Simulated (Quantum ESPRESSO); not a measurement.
# ZrO2 (tetragonal): which axis gives way under pressure?

Cell and atoms of tetragonal ZrO2 are relaxed at set pressures, to see how each axis shrinks. The phase is followed to these pressures whether or not it stays the stable one.

Calculated with Quantum ESPRESSO 7.5, PBEsol, GBRV 1.5 ultrasoft potentials, cutoff 680 eV, Fermi–Dirac smearing 0.02 eV, k-mesh 8×8×6, no spin polarisation, no spin-orbit coupling.

Reference cell, relaxed at zero pressure with PBEsol (P4_2/nmc): a = 3.5839 Å, b = 3.5839 Å, c = 5.1760 Å, α = 90.00°, β = 90.00°, γ = 90.00°.

```
atom       x       y       z
  Zr  0.0000  0.0000  0.0000
  Zr  0.5000  0.5000  0.5000
   O  0.0000  0.5000  0.2016
   O  0.0000  0.5000  0.7016
   O  0.5000  0.0000  0.2984
   O  0.5000  0.0000  0.7984
```

| P (GPa) | a (Å) | c (Å) | c/a |
| --- | --- | --- | --- |
| −4.01 | 3.6048 | 5.2367 | 1.4527 |
| 0.01 | 3.5839 | 5.1760 | 1.4443 |
| 10.01 | 3.5390 | 5.0633 | 1.4307 |
| 15.00 | 3.5194 | 5.0194 | 1.4262 |
| 20.00 | 3.5011 | 4.9809 | 1.4227 |
| 29.96 | 3.4679 | 4.9155 | 1.4174 |

**Question.** Give the linear compressibility of each axis at zero pressure, and the edges at 5.00 GPa, a row left out above.

Least squares with l = l0 + l1 P + l2 P² gives for a: l0 = 3.5845 Å, l1 = −4.820e−3 Å/GPa, l2 = 3.12e−5 Å/GPa², so β = −l1/l0 = 1.345 × 10⁻³ GPa⁻¹ and the withheld edge is 3.5612 Å. The run itself gives 3.5604 Å, so the estimate misses by 0.0008 Å; the fitted rows themselves lie up to 0.0005 Å off the law.

Least squares with l = l0 + l1 P + l2 P² gives for c: l0 = 5.1800 Å, l1 = −1.279e−2 Å/GPa, l2 = 1.34e−4 Å/GPa², so β = −l1/l0 = 2.469 × 10⁻³ GPa⁻¹ and the withheld edge is 5.1194 Å. The run itself gives 5.1144 Å, so the estimate misses by 0.0050 Å; the fitted rows themselves lie up to 0.0039 Å off the law.

The compressibilities add to the volume compressibility, 2β_a + β_c = 5.158 × 10⁻³ GPa⁻¹, or B0 ≈ 194 GPa; a parabola over so wide a range errs a few per cent to the stiff side. The c axis is the softest, 1.8 times as compressible as a.

Measured cost of this study's runs, whether or not they are used above (Quantum ESPRESSO's pw.x, PBEsol, ZrO2, 6 atoms, k-mesh 8×8×6, cutoff 680.3 eV), all on 8 MPI ranks of Arm Neoverse V1, shared host:

| run | runs | wall time |
| --- | --- | --- |
| cell relaxation | 1 | 32 s |
| cell relaxation, bands at fixed density and linear response | 7 | 3.3 to 4.9 min each |

[Logs are printed without paths, hosts, clocks, repeated set-up lines and the standing remarks that a program may print on its own settings, such as how far it seeks lower states.]
